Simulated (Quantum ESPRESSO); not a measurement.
# Magnetic state of MnSb from several starts

Wanted: the moments of MnSb and the energy of each order that was tried.

Main program and level: Quantum ESPRESSO 7.5; PBEsol; plane waves with GBRV 1.5 PBEsol potentials, no spin-orbit coupling.

This is a report of a sequence of runs, with most program output left out.

### 1. The structure

It takes space group P6_3/mmc (No. 194, hexagonal). Conventional cell: a = 4.140 Å, b = 4.140 Å, c = 5.790 Å, α = 90.00°, β = 90.00°, γ = 120.00°. Nearest to Mn lie 6 Sb at 2.79 Å and 2 Mn at 2.90 Å. Sb has 6 Mn at 2.79 Å nearest. Farther neighbours are not listed.

The cell comes from the Crystallography Open Database.

### 2. Start 1: ferro ++

The signs are those of the starting moments on the seeded atoms, the atoms that are given a moment.

Contents of pw.in:

```
&CONTROL
  calculation = 'scf'
  prefix = 'pwscf'
  outdir = './tmp'
  pseudo_dir = './pseudo'
  disk_io = 'nowf'
/
&SYSTEM
  ibrav = 0
  celldm(1) = 8
  nat = 4
  ntyp = 2
  ecutwfc = 40
  ecutrho = 280
  nbnd = 43
  occupations = 'smearing'
  smearing = 'fd'
  degauss = 0.00734986
  nspin = 2
  starting_magnetization(1) = 0.2333
  starting_magnetization(2) = 0
/
&ELECTRONS
  conv_thr = 8d-09
  electron_maxstep = 150
  mixing_beta = 0.3
/
ATOMIC_SPECIES
Mn     54.9380 mn_pbesol_v1.5.uspp.F.UPF
Sb    121.7600 sb_pbesol_v1.4.uspp.F.UPF
CELL_PARAMETERS alat
   0.9779332694938    0.0000000000000    0.0000000000000
  -0.4889666347469    0.8469150545953    0.0000000000000
   0.0000000000000    0.0000000000000    1.3676892826979
ATOMIC_POSITIONS crystal
Mn      0.0000000000    0.0000000000    0.0000000000
Mn      0.0000000000    0.0000000000    0.5000000000
Sb      0.3333333333    0.6666666667    0.2500000000
Sb      0.6666666667    0.3333333333    0.7500000000
K_POINTS automatic
12 12 8 0 0 0
```

Command:

```bash
> OMP_NUM_THREADS=1 mpirun -n 4 pw.x -nk 4 -in pw.in > pw.out
```

It took 2.4 min on 4 MPI ranks of Intel Xeon at 2.70GHz, shared host; peak memory 0.77 GiB; 9.5 min of CPU time.

Spin moment in the atom's sphere by atom:

| atom | spin moment in the atom's sphere (μB) |
| --- | --- |
| Mn1 | 3.44 |
| Mn2 | 3.44 |
| Sb3 | -0.12 |
| Sb4 | -0.12 |

Numbers from this step:

```
smearing term TS       : 0.07507 eV
magnetization          : 6.722 μB
absolute magnetization : 7.573 μB
final state            : ferromagnetic
```

### 3. Start 2: antiferro q=(0,1/2,0) +−−+

This order needs a doubled cell of 8 atoms. The wavevector q is in fractions of the reciprocal vectors of the crystal's primitive cell, as the cells of these inputs are built from it; moments change sign between cells as cos(2π q·R).

Contents of pw.in:

```
&CONTROL
  calculation = 'scf'
  prefix = 'pwscf'
  outdir = './tmp'
  pseudo_dir = './pseudo'
  disk_io = 'nowf'
/
&SYSTEM
  ibrav = 0
  celldm(1) = 8
  nat = 8
  ntyp = 3
  ecutwfc = 40
  ecutrho = 280
  nbnd = 74
  occupations = 'smearing'
  smearing = 'fd'
  degauss = 0.00734986
  nspin = 2
  starting_magnetization(1) = 0.2333
  starting_magnetization(2) = -0.2333
  starting_magnetization(3) = 0
/
&ELECTRONS
  conv_thr = 1.6d-08
  electron_maxstep = 150
  mixing_beta = 0.3
/
ATOMIC_SPECIES
Mn1    54.9380 mn_pbesol_v1.5.uspp.F.UPF
Mn2    54.9380 mn_pbesol_v1.5.uspp.F.UPF
Sb    121.7600 sb_pbesol_v1.4.uspp.F.UPF
CELL_PARAMETERS alat
   0.9779332694938    0.0000000000000    0.0000000000000
  -0.9779332694938    1.6938301091906    0.0000000000000
   0.0000000000000    0.0000000000000    1.3676892826979
ATOMIC_POSITIONS crystal
Mn1     0.0000000000    0.0000000000    0.0000000000
Mn2     0.0000000000    0.5000000000    0.0000000000
Mn2     0.0000000000    0.0000000000    0.5000000000
Mn1     0.0000000000    0.5000000000    0.5000000000
Sb      0.3333333333    0.3333333334    0.2500000000
Sb      0.3333333333    0.8333333333    0.2500000000
Sb      0.6666666667    0.1666666666    0.7500000000
Sb      0.6666666667    0.6666666666    0.7500000000
K_POINTS automatic
12 6 8 0 0 0
```

Elapsed: 11 min, on 4 MPI ranks; peak memory 2.2 GiB; 44 min of CPU time.

Spin moment in the atom's sphere by atom:

| atom | spin moment in the atom's sphere (μB) |
| --- | --- |
| Mn1 | 3.42 |
| Mn2 | -3.42 |
| Mn3 | -3.42 |
| Mn4 | 3.42 |
| Sb5 | 0.00 |
| Sb6 | 0.00 |
| Sb7 | 0.00 |
| Sb8 | 0.00 |

Numbers from this step:

| Property | Result |
| --- | --- |
| smearing term TS | 0.1897 eV |
| magnetization | 0 μB |
| absolute magnetization | 14.86 μB |
| final state | antiferromagnetic |

### 4. Run 3 (antiferro q=(0,0,1/2) +−+−)

The cell is doubled to 8 atoms to hold this order.

Contents of pw.in:

```
&CONTROL
  calculation = 'scf'
  prefix = 'pwscf'
  outdir = './tmp'
  pseudo_dir = './pseudo'
  disk_io = 'nowf'
/
&SYSTEM
  ibrav = 0
  celldm(1) = 8
  nat = 8
  ntyp = 3
  ecutwfc = 40
  ecutrho = 280
  nbnd = 74
  occupations = 'smearing'
  smearing = 'fd'
  degauss = 0.00734986
  nspin = 2
  starting_magnetization(1) = 0.2333
  starting_magnetization(2) = -0.2333
  starting_magnetization(3) = 0
/
&ELECTRONS
  conv_thr = 1.6d-08
  electron_maxstep = 150
  mixing_beta = 0.3
/
ATOMIC_SPECIES
Mn1    54.9380 mn_pbesol_v1.5.uspp.F.UPF
Mn2    54.9380 mn_pbesol_v1.5.uspp.F.UPF
Sb    121.7600 sb_pbesol_v1.4.uspp.F.UPF
CELL_PARAMETERS alat
   0.9779332694938    0.0000000000000    0.0000000000000
  -0.4889666347469    0.8469150545953    0.0000000000000
   0.0000000000000    0.0000000000000    2.7353785653958
ATOMIC_POSITIONS crystal
Mn1     0.0000000000    0.0000000000    0.0000000000
Mn2     0.0000000000    0.0000000000    0.5000000000
Mn1     0.0000000000    0.0000000000    0.2500000000
Mn2     0.0000000000    0.0000000000    0.7500000000
Sb      0.3333333333    0.6666666667    0.1250000000
Sb      0.3333333333    0.6666666667    0.6250000000
Sb      0.6666666667    0.3333333333    0.3750000000
Sb      0.6666666667    0.3333333333    0.8750000000
K_POINTS automatic
12 12 4 0 0 0
```

It took 6.8 min on 4 MPI ranks; peak memory 1.4 GiB; 27 min of CPU time.

Spin moment in the atom's sphere by atom:

| atom | spin moment in the atom's sphere (μB) |
| --- | --- |
| Mn1 | 3.38 |
| Mn2 | -3.38 |
| Mn3 | 3.38 |
| Mn4 | -3.38 |
| Sb5 | -0.12 |
| Sb6 | 0.12 |
| Sb7 | 0.00 |
| Sb8 | 0.00 |

This step gave:

| Property | Result |
| --- | --- |
| smearing term TS | 0.1837 eV |
| magnetization | 0 μB |
| absolute magnetization | 14.79 μB |
| final state | antiferromagnetic |

### 5. Energies of the orders

An order is kept where moments of 0.15 μB or more survive with the typed signs; meshes match where a doubled cell samples the same k points as the first cell.

Orders:

| start | final state | typed order kept | energy over the lowest (meV a seeded atom) | largest site moment (μB) | net moment (μB a cell of the first run) | mesh matched | CPU time (s) |
| --- | --- | --- | --- | --- | --- | --- | --- |
| ferro ++ | ferromagnetic | yes | 0 | 3.435 | 6.722 | yes | 570.9 |
| antiferro q=(0,1/2,0) +--+ | antiferromagnetic | yes | 101.8 | 3.416 | 0 | yes | 2618 |
| antiferro q=(0,0,1/2) +-+- | antiferromagnetic | yes | 44.1 | 3.377 | 0 | yes | 1619 |

### 6. Energy mapping

E = −Σ J e·e over ordered pairs of unit vectors, so each pair counts twice. As many shells are taken as there are differences of energy, so the couplings are solved for and no residual tests the model; further shells are folded in, and shells whose pairs keep their relative signs in all orders cancel and are not probed. Couplings from the energies:

| pair | distance (Å) | neighbours an atom | J (meV) |
| --- | --- | --- | --- |
| Mn-Mn | 2.895 | 2 | 22.05 |
| Mn-Mn | 4.14 | 6 | 1.694 |

### 7. What came out

```json
{"lowest state found": "ferromagnetic (from ferro ++)", "largest site moment": "3.44 μB", "next state with moments": "antiferromagnetic, 44.1 meV a seeded atom higher", "J of the weightiest shell (Mn-Mn, 2.90 Å; E = −Σ J e·e, ordered pairs)": "22.0 meV"}
```

What this shows: The largest moment changes by 1.7 % between the kept orders, as for well localised moments. This is the lowest of 3 collinear or spinless starts, no proof of the ground state. Energies are free energies at an electronic temperature of 1160 K, which lowers moments and differences where the moments are itinerant.

[Logs and program files are shortened in this print: banners, set-up blocks, solver, clock and traceback lines can be left out without a mark of their own.]

[Logs are printed without paths, hosts, clocks, repeated set-up lines and the standing remarks that a program may print on its own settings, such as how far it seeks lower states.]

[Hosts, paths, dates, database ids (printed as entryN), source tags and the programs' standing remarks are cut or masked in the printed files.]

[Where a cell is said to come from a database of computed structures, the database is the Materials Project.]
